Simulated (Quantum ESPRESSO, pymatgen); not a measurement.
# LaP: is the PBEsol cell converged?, part 2 of 2

A determination of LaP (Journal of Solid State Chemistry 95 346 1991; from the Crystallography Open Database) has the symmetry Fm-3m by its coordinates and, in the standard setting, a = 6.0250 Å; the temperature isn't stated. Of 1 other database entry left by a screen for date, conditions and known doubts (one for each paper, copies merged, outliers from papers on other subjects dropped), 1 agrees within 0.3 % on the edges; its volume differs by -0.6 %. The calculations give a static lattice, without the thermal and zero-point expansion that the measured cell holds, so a cell somewhat smaller than measured can be the better one. Before PBEsol is judged against this, how far do numerical settings move its result?

Plane-wave DFT relaxations.

So far. Step 3 (PBEsol, k-mesh 5×5×5): PBEsol, k-mesh 5×5×5: volume error -2.3 %, against -2.3 % for PBEsol; the edges move by 0.00 % at most. Step 4 (PBEsol, cutoff 735 eV): PBEsol, cutoff 735 eV: volume error -2.3 %, against -2.3 % for PBEsol; the edges move by 0.00 % at most.

## (5) PBEsol, cutoff 408 eV

Level of this step: DFT, PBEsol, plane waves, GBRV 1.5 ultrasoft potentials, scalar-relativistic, no spin, cell and ions relaxed at zero pressure, no thermal or zero-point expansion (Quantum ESPRESSO).

This run takes the base input with another plane-wave cutoff, for wavefunctions and density alike. Stress converges more slowly with the basis than energy does, so cells feel a low cutoff first.

Input file pw.in:

```
&control
  calculation = 'vc-relax'
  pseudo_dir = './'
  outdir = './tmp'
  disk_io = 'none'
  tstress = .true.
  tprnfor = .true.
  forc_conv_thr = 3.89e-04
  etot_conv_thr = 1.0e-4
  nstep = 60
/
&system
  ibrav = 0
  nat = 2
  ntyp = 2
  ecutwfc = 30
  ecutrho = 180
  occupations = 'smearing'
  smearing = 'fd'
  degauss = 0.00367
/
&electrons
  conv_thr = 1.0e-08
  mixing_beta = 0.4
  electron_maxstep = 120
/
&ions
/
&cell
  press_conv_thr = 0.15
/
ATOMIC_SPECIES
  La 138.905 la_pbesol_v1.uspp.F.UPF
  P 30.974 p_pbesol_v1.5.uspp.F.UPF
CELL_PARAMETERS angstrom
  0.00000000 3.01250000 3.01250000
  3.01250000 0.00000000 3.01250000
  3.01250000 3.01250000 0.00000000
ATOMIC_POSITIONS crystal
  La 0.00000000 0.00000000 0.00000000
  P 0.50000000 0.50000000 0.50000000
K_POINTS automatic
  10 10 10 0 0 0
```

The run is started by

```console
> OMP_NUM_THREADS=1 mpirun -n 4 pw.x -nk 4 -in pw.in > pw.x.log
```

The program printed:

```text
[banner, memory and clock lines left out]
Program PWSCF v.7.5 starts

          URL

     Message from routine setup:
     using ibrav=0 with symmetry is DISCOURAGED, use correct ibrav instead

     G-vector sticks info

     bravais-lattice index     =            0
     lattice parameter (alat)  =       8.0508  a.u.
     unit-cell volume          =     368.9842 (a.u.)^3
     number of atoms/cell      =            2
[...]
Computing stress (Cartesian axis) and pressure

     negative rho (up, down):  5.865E-02 0.000E+00
          total   stress  (Ry/bohr**3)                   (kbar)     P=        0.06
[...]
0.00000000   0.00000039  -0.00000000            0.00        0.06       -0.00
  -0.00000000  -0.00000000   0.00000039           -0.00       -0.00        0.06

     Message from routine punch:
     Nothing written, as per user request (disk_io='none')

     [... timings left out ...]
[key lines of the parts left out:]
!    total energy              =    -117.89712329 Ry
the Fermi energy is     9.2952 ev
convergence has been achieved in  14 iterations
```

Elapsed: 22 s, on 4 MPI ranks of Arm Neoverse V2, shared host; peak memory 0.39 GiB.

Conventional cell: a = 5.9777 Å (-0.78 %); volume 26.700 Å³ an atom.

PBEsol, cutoff 408 eV: volume error -2.3 %, against -2.3 % for PBEsol; the edges move by 0.01 % at most.

## (6) PBEsol, k-mesh 13×13×13

This run takes the base input with another k-mesh, to see whether the cell has converged in Brillouin-zone sampling.

Edit pw.in of step 5 so:

```diff
@@ -15,4 +15,4 @@
   ntyp = 2
-  ecutwfc = 30
-  ecutrho = 180
+  ecutwfc = 40
+  ecutrho = 240
   occupations = 'smearing'
@@ -42,2 +42,2 @@
 K_POINTS automatic
-  10 10 10 0 0 0
+  13 13 13 0 0 0
```

The program printed:

```text
[banner, memory and clock lines left out]
Program PWSCF v.7.5 starts

          URL

     Message from routine setup:
     using ibrav=0 with symmetry is DISCOURAGED, use correct ibrav instead

     G-vector sticks info

     bravais-lattice index     =            0
     lattice parameter (alat)  =       8.0508  a.u.
     unit-cell volume          =     368.9842 (a.u.)^3
     number of atoms/cell      =            2
[...]
Computing stress (Cartesian axis) and pressure

     negative rho (up, down):  5.885E-02 0.000E+00
          total   stress  (Ry/bohr**3)                   (kbar)     P=        0.00
[...]
0.00000000   0.00000000  -0.00000000            0.00        0.00       -0.00
   0.00000000   0.00000000   0.00000000            0.00        0.00        0.00

     Message from routine punch:
     Nothing written, as per user request (disk_io='none')

     [... timings left out ...]
[key lines of the parts left out:]
!    total energy              =    -117.89749790 Ry
the Fermi energy is     9.3175 ev
convergence has been achieved in  15 iterations
```

The job ended after 62 s (4 MPI ranks; peak memory 0.55 GiB).

Conventional cell: a = 5.9784 Å (-0.77 %); volume 26.710 Å³ an atom.

PBEsol, k-mesh 13×13×13: volume error -2.3 %, against -2.3 % for PBEsol; the edges move by 0.00 % at most.

## (7) PBEsol (QE, PseudoDojo)

Quantum ESPRESSO runs PBEsol again with another set of potentials, PseudoDojo 0.4.1 norm-conserving, and a cutoff of 1143 eV that wasn't tested.

Edit pw.in of step 6 so:

```diff
@@ -15,4 +15,4 @@
   ntyp = 2
-  ecutwfc = 40
-  ecutrho = 240
+  ecutwfc = 84
+  ecutrho = 336
   occupations = 'smearing'
@@ -32,4 +32,4 @@
 ATOMIC_SPECIES
-  La 138.905 la_pbesol_v1.uspp.F.UPF
-  P 30.974 p_pbesol_v1.5.uspp.F.UPF
+  La 138.905 La.upf
+  P 30.974 P.upf
 CELL_PARAMETERS angstrom
@@ -42,2 +42,2 @@
 K_POINTS automatic
-  13 13 13 0 0 0
+  10 10 10 0 0 0
```

The program printed:

```text
[banner, memory and clock lines left out]
Program PWSCF v.7.5 starts

          URL

     Message from routine setup:
     using ibrav=0 with symmetry is DISCOURAGED, use correct ibrav instead

     G-vector sticks info

     bravais-lattice index     =            0
     lattice parameter (alat)  =       8.0508  a.u.
     unit-cell volume          =     368.9842 (a.u.)^3
     number of atoms/cell      =            2
[...]
Total force =     0.000000     Total SCF correction =     0.000000

     Computing stress (Cartesian axis) and pressure

          total   stress  (Ry/bohr**3)                   (kbar)     P=       -0.34
[...]
-0.00000000  -0.00000231  -0.00000000           -0.00       -0.34       -0.00
  -0.00000000  -0.00000000  -0.00000231           -0.00       -0.00       -0.34

     Message from routine punch:
     Nothing written, as per user request (disk_io='none')

     [... timings left out ...]
[key lines of the parts left out:]
!    total energy              =     -84.29671942 Ry
the Fermi energy is     9.2951 ev
convergence has been achieved in  21 iterations
```

The job ended after 99 s (4 MPI ranks; peak memory 0.35 GiB; 6.6 min of CPU time).

Conventional cell: a = 5.9720 Å (-0.88 %); volume 26.623 Å³ an atom.

PBEsol (QE, PseudoDojo): volume error -2.6 %, against -2.3 % for PBEsol; the edges move by 0.11 % at most.

## (8) All runs together

| run | Δa (%) | ΔV (%) | wall time |
| --- | --- | --- | --- |
| PBEsol | -0.77 | -2.3 | 40 s |
| PBEsol, k-mesh 5×5×5 | -0.77 | -2.3 | 21 s |
| PBEsol, cutoff 735 eV | -0.77 | -2.3 | 66 s |
| PBEsol, cutoff 408 eV | -0.78 | -2.3 | 22 s |
| PBEsol, k-mesh 13×13×13 | -0.77 | -2.3 | 62 s |
| PBEsol (QE, PseudoDojo) | -0.88 | -2.6 | 99 s |

Quantum ESPRESSO times are on 4 MPI ranks of Arm Neoverse V2, shared host.

## (9) Summary of results

- measured volume: 27.339 Å³ an atom
- PBEsol, base settings: 26.710 Å³ an atom (-2.3 %)
- range over the runs of the table: -2.6 to -2.3 %

What this shows: Among the runs of the table, settings and potentials move the PBEsol volume by 0.3 points at most (PBEsol (QE, PseudoDojo)) and single edges by 0.11 %, against a volume error of -2.3 % in the base run. A denser mesh and a higher cutoff move no edge by more than 0.01 %. With other potentials the volume differs by -0.3 points (PBEsol (QE, PseudoDojo)); their own cutoffs and meshes weren't tested, so this compares set-ups and not programs. Thermal and zero-point motion add to the measured volume, from a few tenths of a percent in stiff or open networks to a few percent in soft salts, soft metals and crystals of the lightest elements. A static lattice lacks it, so the fair target lies below the measured volume, by an amount that wasn't calculated. The other entries differ from the reference by up to 0.6 % in volume. The series held 9 more runs that this account leaves out, of which 2 used unsound settings on purpose. Their results may lie outside the ranges given here.

[Logs are printed without paths, hosts, clocks, repeated set-up lines and the standing remarks that a program may print on its own settings, such as how far it seeks lower states.]

[Hosts, paths, dates, database ids (printed as entryN), source tags and the programs' standing remarks are cut or masked in the printed files.]

[Quantum ESPRESSO's closing line is left out.]
